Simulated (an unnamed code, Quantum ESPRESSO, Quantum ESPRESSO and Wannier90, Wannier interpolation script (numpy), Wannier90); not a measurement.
# TiAu: anomalous Hall and Nernst conductivities from Wannier functions

Wanted: a Wannier model of TiAu with spin–orbit coupling, checked against the run, and its Hall response.

Calculated with Quantum ESPRESSO and Wannier90; PBE, plane waves, spinors with spin–orbit coupling; Wannier interpolation.

## 1. The structure

Symmetry: Pmma, No. 51, orthorhombic system. The conventional cell has a = 4.615 Å, b = 2.955 Å, c = 4.948 Å, α = 90.00°, β = 90.00°, γ = 90.00°. Nearest to Ti lie 8 Au at 2.83 to 2.90 Å and 4 Ti at 2.91 to 2.96 Å. Nearest to Au lie 8 Ti at 2.83 to 2.90 Å and 4 Au at 2.89 to 2.96 Å. Farther neighbours are not listed.

The cell is taken from the Materials Project. The cell comes from a database of computed structures and need not be a phase that has been made.

## 2. SCF on spinors

Without spin–orbit coupling the anomalous Hall conductivity of a collinear magnet vanishes, so the run uses two-component states. It also sets the energy scale for the windows of the Wannier step. With the coupling on, the direction of the moments lowers the symmetry and decides which components may be finite.

Starting order: parallel moments, majority spin along (0.00, 0.00, 1.00).

The input, scf.in:

```
&control
  calculation = 'scf', prefix = 'w', outdir = './tmp', pseudo_dir = './pseudo'
/
&system
  ibrav = 0, nat = 4, ntyp = 2
  ecutwfc = 50
  occupations = 'smearing', smearing = 'fd', degauss = 0.003675
  nbnd = 107
  noncolin = .true., lspinorb = .true.
  starting_magnetization(1) = 0.125, angle1(1) = 0.0000, angle2(1) = 0.0000
/
&electrons
  conv_thr = 1e-09, mixing_beta = 0.7, mixing_mode = 'plain', electron_maxstep = 100
/
CELL_PARAMETERS angstrom
 4.61507137 0.00000000 0.00000000
 0.00000000 2.95519440 0.00000000
 0.00000000 0.00000000 4.94751300
ATOMIC_SPECIES
 Ti 1.0 Ti.upf
 Au 1.0 Au.upf
ATOMIC_POSITIONS crystal
 Ti 0.25000000 0.00000000 0.82019051
 Ti 0.75000000 0.00000000 0.17980949
 Au 0.25000000 0.50000000 0.32411048
 Au 0.75000000 0.50000000 0.67588952
K_POINTS automatic
 4 6 4 0 0 0
```

On the command line:

```bash
> OMP_NUM_THREADS=1 mpirun -n 4 pw.x -nk 4 -in scf.in > scf.out
```

Log:

```text
[excerpt: banner, timings and solver notes left out]
Program PWSCF v.7.5 starts
     bravais-lattice index     =            0
     lattice parameter (alat)  =       8.7212  a.u.
     unit-cell volume          =     455.3528 (a.u.)^3
     number of atoms/cell      =            4
     number of atomic types    =            2
     number of electrons       =        62.00
     number of Kohn-Sham states=          107
     kinetic-energy cutoff     =      50.0000  Ry
     charge density cutoff     =     200.0000  Ry
     scf convergence threshold =      1.0E-09
     mixing beta               =       0.7000
     number of iterations used =            8  plain     mixing
     Exchange-correlation= PBE
                           (   1   4   3   4   0   0   0)
     Noncollinear calculation with spin-orbit
     celldm(1)=   8.721221  celldm(2)=   0.000000  celldm(3)=   0.000000
     celldm(4)=   0.000000  celldm(5)=   0.000000  celldm(6)=   0.000000
     crystal axes: (cart. coord. in units of alat)
               a(1) = (   1.000000   0.000000   0.000000 )
               a(2) = (   0.000000   0.640336   0.000000 )
               a(3) = (   0.000000   0.000000   1.072034 )
     reciprocal axes: (cart. coord. in units 2 pi/alat)
               b(1) = (  1.000000  0.000000  0.000000 )
               b(2) = (  0.000000  1.561681  0.000000 )
               b(3) = (  0.000000  0.000000  0.932806 )
     PseudoPot. # 1 for Ti read from file:
     ./pseudo/Ti.upf
     Pseudo is Norm-conserving + core correction, Zval = 12.0
     Generated using ONCVPSP code by D. R. Hamann
     PseudoPot. # 2 for Au read from file:
     ./pseudo/Au.upf
     Pseudo is Norm-conserving + core correction, Zval = 19.0
     Generated using ONCVPSP code by D. R. Hamann
     atomic species   valence    mass     pseudopotential
     Ti               12.00     1.00000     Ti( 1.00)
     Au               19.00     1.00000     Au( 1.00)
      8 Sym. Ops., with inversion, found ( 4 have fractional translation)
   Cartesian axes
     site n.     atom                  positions (alat units)
         1        Ti     tau(   1) = (   0.2500000   0.0000000   0.8792720  )
         2        Ti     tau(   2) = (   0.7500000   0.0000000   0.1927619  )
         3        Au     tau(   3) = (   0.2500000   0.3201678   0.3474574  )
         4        Au     tau(   4) = (   0.7500000   0.3201678   0.7245765  )
     number of k points=    36  Fermi-Dirac smearing, width (Ry)=  0.0037
                       cart. coord. in units 2pi/alat
[... cut ...]
    20.3691  20.3691  20.5690  20.5690  20.8697  20.8697  21.7555  21.7555
    23.5685  23.5685  23.8059  23.8059  25.9998  25.9998  26.5288  26.5288
    28.8535  28.8535  29.0271  29.0271  30.1279  30.1279  30.4654  30.4654
    31.9221  31.9221  32.2574  32.2574  32.5992  32.5992  32.8807  32.8807
    36.9490  36.9490  37.1013
          k =-0.5000-0.7808-0.4664 (  2712 PWs)   bands (ev):
   -88.3196 -88.3196 -88.3013 -88.3013 -52.0775 -52.0775 -52.0708 -52.0708
   -39.9316 -39.9316 -39.2676 -39.2676 -35.5458 -35.5458 -35.5307 -35.5307
   -35.4904 -35.4904 -35.4822 -35.4822 -16.6620 -16.6620 -16.4157 -16.4157
   -16.0986 -16.0986 -15.6873 -15.6873 -15.5582 -15.5582 -15.3471 -15.3471
    10.9927  10.9927  11.0681  11.0681  11.3028  11.3028  11.3298  11.3298
    12.4909  12.4909  12.5205  12.5205  12.8204  12.8204  12.8394  12.8394
    14.4871  14.4871  14.5196  14.5196  16.3488  16.3488  16.4838  16.4838
    17.2768  17.2768  17.4023  17.4023  17.9222  17.9222  18.0792  18.0792
    18.1147  18.1147  19.1117  19.1117  19.6985  19.6985  19.8837  19.8837
    20.0992  20.0992  20.2192  20.2192  20.2776  20.2776  21.3235  21.3235
    22.9411  22.9411  23.1716  23.1716  25.4568  25.4568  26.0335  26.0335
    30.6655  30.6655  30.8283  30.8283  31.6240  31.6240  31.8416  31.8416
    31.9708  31.9708  32.1329  32.1329  32.5249  32.5249  32.8462  32.8462
    34.4549  34.4549  34.6273
     the Fermi energy is    17.7923 ev
!    total energy              =    -828.19964641 Ry
     estimated scf accuracy    <          4.5E-10 Ry
     smearing contrib. (-TS)   =      -0.00227046 Ry
     internal energy E=F+TS    =    -828.19737595 Ry
     The total energy is F=E-TS. E is the sum of the following terms:
     one-electron contribution =    -265.68805104 Ry
     hartree contribution      =     160.64241391 Ry
     xc contribution           =    -136.19922812 Ry
     ewald contribution        =    -586.95251070 Ry
     total magnetization       =    -0.00     0.00     1.70 Bohr mag/cell
     absolute magnetization    =     1.77 Bohr mag/cell
     convergence has been achieved in  13 iterations
     XML data file, charge density, pseudopotentials, collected wavefunctions
     Called by init_run:
     Called by electrons:
     Called by c_bands:
     Called by *egterg:
     Called by h_psi:
                                        0.00s GPU  (     480 calls)
     General routines
     Parallel routines
=------------------------------------------------------------------------------=
   JOB DONE.
=------------------------------------------------------------------------------=
=------------------------------------------------------------------------------=
   JOB DONE.
=------------------------------------------------------------------------------=
```

It took 2.4 min on 4 MPI ranks of Arm Neoverse V1, shared host; 9.6 min of CPU time.

Read from the output:

```
Fermi energy           : 17.79 eV
magnetization          : 0, 0, 1.7 μB
absolute magnetization : 1.77 μB
```

Spin moment in the sphere by atom:

| atom | x (μB) | y (μB) | z (μB) | size |
| --- | --- | --- | --- | --- |
| Ti1 | 0.000 | 0.000 | 0.691 | 0.691 |
| Ti2 | 0.000 | 0.000 | 0.691 | 0.691 |
| Au3 | 0.000 | 0.000 | 0.017 | 0.017 |
| Au4 | 0.000 | 0.000 | 0.017 | 0.017 |

The run ends ferromagnetic, in the typed pattern.

## 3. States along a path

A path that lies mostly off the mesh serves as the test of the interpolation.

The input, bands.in:

```
&control
  calculation = 'bands', prefix = 'w', outdir = './tmp', pseudo_dir = './pseudo', verbosity = 'low'
/
&system
  ibrav = 0, nat = 4, ntyp = 2
  ecutwfc = 50
  occupations = 'smearing', smearing = 'fd', degauss = 0.003675
  nbnd = 107
  noncolin = .true., lspinorb = .true.
  starting_magnetization(1) = 0.125, angle1(1) = 0.0000, angle2(1) = 0.0000
/
&electrons
  conv_thr = 1e-09, mixing_beta = 0.7, mixing_mode = 'plain', electron_maxstep = 100, diago_full_acc = .true.
/
CELL_PARAMETERS angstrom
 4.61507137 0.00000000 0.00000000
 0.00000000 2.95519440 0.00000000
 0.00000000 0.00000000 4.94751300
ATOMIC_SPECIES
 Ti 1.0 Ti.upf
 Au 1.0 Au.upf
ATOMIC_POSITIONS crystal
 Ti 0.25000000 0.00000000 0.82019051
 Ti 0.75000000 0.00000000 0.17980949
 Au 0.25000000 0.50000000 0.32411048
 Au 0.75000000 0.50000000 0.67588952
K_POINTS crystal_b
6
 0.00000000 0.00000000 0.00000000 10
 0.50000000 0.00000000 0.00000000 10
 0.50000000 0.50000000 0.00000000 10
 0.00000000 0.50000000 0.00000000 10
 0.00000000 0.00000000 0.00000000 10
 0.00000000 0.00000000 0.50000000 10
```

On the command line:

```bash
> OMP_NUM_THREADS=1 mpirun -n 4 pw.x -nk 4 -in bands.in > bands.out
```

Log:

```text
[excerpt: banner, timings and solver notes left out]
[banner, memory and clock lines left out]
     bravais-lattice index     =            0
     lattice parameter (alat)  =       8.7212  a.u.
     unit-cell volume          =     455.3528 (a.u.)^3
     number of atoms/cell      =            4
     number of atomic types    =            2
     number of electrons       =        62.00
     number of Kohn-Sham states=          107
     kinetic-energy cutoff     =      50.0000  Ry
     charge density cutoff     =     200.0000  Ry
     Exchange-correlation= PBE
[...]
The potential is recalculated from file :
     ./tmp/w.save/charge-density
     Starting wfcs are   80 randomized atomic wfcs +   27 random wfcs
     Band Structure Calculation
MPI_ABORT was invoked on rank 2 in communicator MPI_COMM_WORLD
  Errorcode: 375
NOTE: invoking MPI_ABORT causes Open MPI to kill all MPI processes.
You may or may not see output from other processes, depending on
exactly when Open MPI kills them.
"abort". This may have caused other processes in the application to be
terminated by signals sent by prterun (as reported here).
"abort". This may have caused other processes in the application to be
terminated by signals sent by prterun (as reported here).
```

Wall time 26 s (4 MPI ranks).

The run ended with an error.

## 4. States on the Wannier mesh

This interface needs every point of a uniform mesh, without symmetry, and many empty states for the outer window.

The input, nscf.in:

```
&control
  calculation = 'nscf', prefix = 'w', outdir = './tmp', pseudo_dir = './pseudo', verbosity = 'low'
/
&system
  ibrav = 0, nat = 4, ntyp = 2
  ecutwfc = 50
  occupations = 'smearing', smearing = 'fd', degauss = 0.003675
  nbnd = 178
  noncolin = .true., lspinorb = .true.
  starting_magnetization(1) = 0.125, angle1(1) = 0.0000, angle2(1) = 0.0000
  nosym = .true., noinv = .true.
/
&electrons
  conv_thr = 1e-09, mixing_beta = 0.7, mixing_mode = 'plain', electron_maxstep = 100, diago_full_acc = .true.
/
CELL_PARAMETERS angstrom
 4.61507137 0.00000000 0.00000000
 0.00000000 2.95519440 0.00000000
 0.00000000 0.00000000 4.94751300
ATOMIC_SPECIES
 Ti 1.0 Ti.upf
 Au 1.0 Au.upf
ATOMIC_POSITIONS crystal
 Ti 0.25000000 0.00000000 0.82019051
 Ti 0.75000000 0.00000000 0.17980949
 Au 0.25000000 0.50000000 0.32411048
 Au 0.75000000 0.50000000 0.67588952
K_POINTS crystal
36
 0.0000000000 0.0000000000 0.0000000000 0.02777778
 0.0000000000 0.0000000000 0.3333333333 0.02777778
 0.0000000000 0.0000000000 0.6666666667 0.02777778
 ... (the rest of the uniform mesh)
```

On the command line:

```bash
> OMP_NUM_THREADS=1 mpirun -n 4 pw.x -nk 4 -in nscf.in > nscf.out
```

Log:

```text
[excerpt: banner, timings and solver notes left out]
[banner, memory and clock lines left out]
     bravais-lattice index     =            0
     lattice parameter (alat)  =       8.7212  a.u.
     unit-cell volume          =     455.3528 (a.u.)^3
     number of atoms/cell      =            4
     number of atomic types    =            2
     number of electrons       =        62.00
     number of Kohn-Sham states=          178
     kinetic-energy cutoff     =      50.0000  Ry
     charge density cutoff     =     200.0000  Ry
[...]
49.7173  50.0203  50.3027  50.5310  50.6763  50.8299  51.0387  51.2490
    51.8441  51.9610  52.0934  52.2023  52.7476  53.0107  53.7241  53.9307
    54.0962  54.3587  54.4984  54.7129  55.1785  55.4876  55.9095  56.0761
    56.8748  57.1207  57.1945  57.4306  58.1229  58.2406  58.4235  58.6066
    58.9696  59.2607
     the Fermi energy is    17.7110 ev
     (compare with:    17.7923 eV, computed in scf)
     XML data file, pseudopotentials, collected wavefunctions
                                        0.00s GPU  (     344 calls)
                                        0.00s GPU  (     344 calls)
```

It took 3.1 min on 4 MPI ranks; 12 min of CPU time.

## 5. Overlaps, projections and spin matrices

Overlaps between neighbouring points give spreads and the position operator; the spin matrices serve the spin current.

The input, pw2wan.in:

```
&inputpp
  outdir = './tmp', prefix = 'w', seedname = 'w'
  write_mmn = .true., write_amn = .true., write_spn = .true., spn_formatted = .true.
/
```

On the command line:

```bash
> OMP_NUM_THREADS=1 mpirun -n 4 pw2wannier90.x -in pw2wan.in > pw2wannier90.out
```

Log:

```text
[excerpt: banner, timings and solver notes left out]
[banner, memory and clock lines left out]
     Reading nscf_save data
     ./tmp/w.save/
     IMPORTANT: XC functional enforced from input :
     Exchange-correlation= PBE
                           (   1   4   3   4   0   0   0)
     Any further DFT definition will be discarded
     Please, verify this is what you really want
     Reading collected, re-writing distributed wavefunctions
      Spin CASE ( non-collinear )
  Wannier mode is: standalone
  -----------------
  *** Reading nnkp
  -----------------
[...]
0.250000    0.000000    0.879271  1  1  1    1.000000
[... cut ...]
  *** Compute  A projections
  Number of local k points =       36
  AMN calculated
  ---------------
  *** Compute  M
  ---------------
  Number of local k points =       36
  MMN calculated
  ------------------
  *** Compute  Spin
  ------------------
  Number of local k points =       36
  SPIN calculated
  *** Orbital terms are not computed
  *** SHC terms are not computed
  ----------------
  *** Write bands
  ----------------
  *** Plot info is not printed
  *** Parity info is not printed
  ------------
  *** Stop pp
  ------------
     Internal routines:
     Internal routines:
```

The job ended after 34 s (4 MPI ranks; 2.3 min of CPU time).

## 6. Subspace and localisation

Wannier90 first disentangles the subspace, then fixes the gauge.

The input, w.win:

```
num_wann = 72
num_bands = 146
exclude_bands = 1-32
dis_win_max = 57.68
dis_froz_max = 19.79
dis_num_iter = 200
dis_conv_tol = 1e-7
dis_mix_ratio = 0.8
num_iter = 200
conv_tol = 1e-6
conv_window = 4
num_print_cycles = 50
guiding_centres = true
spinors = true
spn_formatted = true
write_u_matrices = true
begin projections
f=0.250000,0.000000,0.820191:s;p;d
f=0.750000,0.000000,0.179809:s;p;d
f=0.250000,0.500000,0.324110:s;p;d
f=0.750000,0.500000,0.675890:s;p;d
end projections
begin unit_cell_cart
ang
 4.61507137 0.00000000 0.00000000
 0.00000000 2.95519440 0.00000000
 0.00000000 0.00000000 4.94751300
end unit_cell_cart
begin atoms_frac
Ti 0.25000000 0.00000000 0.82019051
Ti 0.75000000 0.00000000 0.17980949
Au 0.25000000 0.50000000 0.32411048
Au 0.75000000 0.50000000 0.67588952
end atoms_frac
mp_grid = 3 4 3
begin kpoints
 0.0000000000 0.0000000000 0.0000000000
 0.0000000000 0.0000000000 0.3333333333
 0.0000000000 0.0000000000 0.6666666667
 ... (the rest of the uniform mesh)
end kpoints
```

On the command line:

```bash
> OMP_NUM_THREADS=1 mpirun -n 4 wannier90.x w > wannier90.out
```

Log:

```text
[excerpt: banners, tables of k-points and intermediate centres left out]
                                    SYSTEM
                                    ------
                              Lattice Vectors (Ang)
                    a_1     4.615071   0.000000   0.000000
                    a_2     0.000000   2.955194   0.000000
                    a_3     0.000000   0.000000   4.947513
                   Unit Cell Volume:      67.47632  (Ang^3)
                        Reciprocal-Space Vectors (Ang^-1)
                    b_1     1.361449   0.000000   0.000000
                    b_2     0.000000   2.126150   0.000000
                    b_3     0.000000   0.000000   1.269968
 *----------------------------------------------------------------------------*
 |   Site       Fractional Coordinate          Cartesian Coordinate (Ang)     |
 +----------------------------------------------------------------------------+
 | ti   1   0.25000   0.00000   0.82019   |    1.15377   0.00000   4.05790    |
 | ti   2   0.75000   0.00000   0.17981   |    3.46130   0.00000   0.88961    |
 | au   1   0.25000   0.50000   0.32411   |    1.15377   1.47760   1.60354    |
 | au   2   0.75000   0.50000   0.67589   |    3.46130   1.47760   3.34397    |
 *----------------------------------------------------------------------------*
[... cut ...]
  WF centre and spread   54  (  1.139886,  1.475572,  1.611900 )     0.74719250
  WF centre and spread   55  (  3.110578,  1.480012,  2.735757 )     1.02502273
  WF centre and spread   56  (  3.925569,  1.555023,  3.854882 )     1.02127303
  WF centre and spread   57  (  3.029945,  1.539531,  3.877821 )     1.02070064
  WF centre and spread   58  (  3.760667,  1.501075,  2.688873 )     1.01078418
  WF centre and spread   59  (  3.930234,  1.508426,  3.808176 )     1.01205439
  WF centre and spread   60  (  2.969003,  1.527402,  3.792004 )     1.00208858
  WF centre and spread   61  (  3.436846,  0.790192,  3.471372 )     0.99600701
  WF centre and spread   62  (  3.483187,  0.804336,  3.528029 )     0.99605410
  WF centre and spread   63  (  3.281471,  1.513415,  3.326406 )     0.81733582
  WF centre and spread   64  (  3.678352,  1.566715,  3.318798 )     0.84973466
  WF centre and spread   65  (  3.979432,  1.467398,  2.953243 )     1.02208039
  WF centre and spread   66  (  2.953891,  1.497767,  2.983735 )     1.01100998
  WF centre and spread   67  (  3.462709,  1.416758,  3.265104 )     0.77560836
  WF centre and spread   68  (  3.463923,  1.349687,  3.211330 )     0.81976507
  WF centre and spread   69  (  3.481008,  2.150919,  3.358713 )     0.98301977
  WF centre and spread   70  (  3.427010,  2.086138,  3.388516 )     0.96847065
  WF centre and spread   71  (  3.446750,  1.430027,  3.335417 )     0.76093531
  WF centre and spread   72  (  3.481877,  1.403982,  3.335597 )     0.77004333
  Sum of centres and spreads (166.142719, 53.185604,178.108831 )    68.45396247
         Spreads (Ang^2)       Omega I      =    54.888913353
        ================       Omega D      =     0.009066269
                               Omega OD     =    13.555983061
    Final Spread (Ang^2)       Omega Total  =    68.453962683
 Writing checkpoint file w.chk... done
 *---------------------------------------------------------------------------*
 |                               PLOTTING                                    |
 *---------------------------------------------------------------------------*
 *===========================================================================*
 *===========================================================================*
 All done: wannier90 exiting
```

Wannier90's subspace iteration was stopped at its cap, which is common practice; the check of the interpolation is the first test of the model.

Numbers from this step:

- gauge-invariant spread: 54.89 Å²
- diagonal spread: 0.009066 Å²
- off-diagonal spread: 13.56 Å²
- total spread: 68.45 Å²

[end of part 1 of 2]

[Logs and program files are shortened in this print: banners, set-up blocks, solver, clock and traceback lines can be left out without a mark of their own.]

[Logs are printed without paths, hosts, clocks, repeated set-up lines and the standing remarks that a program may print on its own settings, such as how far it seeks lower states.]

[Hosts, paths, dates, database ids (printed as entryN), source tags and the programs' standing remarks are cut or masked in the printed files.]

[Where a cell is said to come from a database of computed structures, the database is the Materials Project.]

[Lattice constants of own cells that a recipe calls measured were typed without a cited source.]
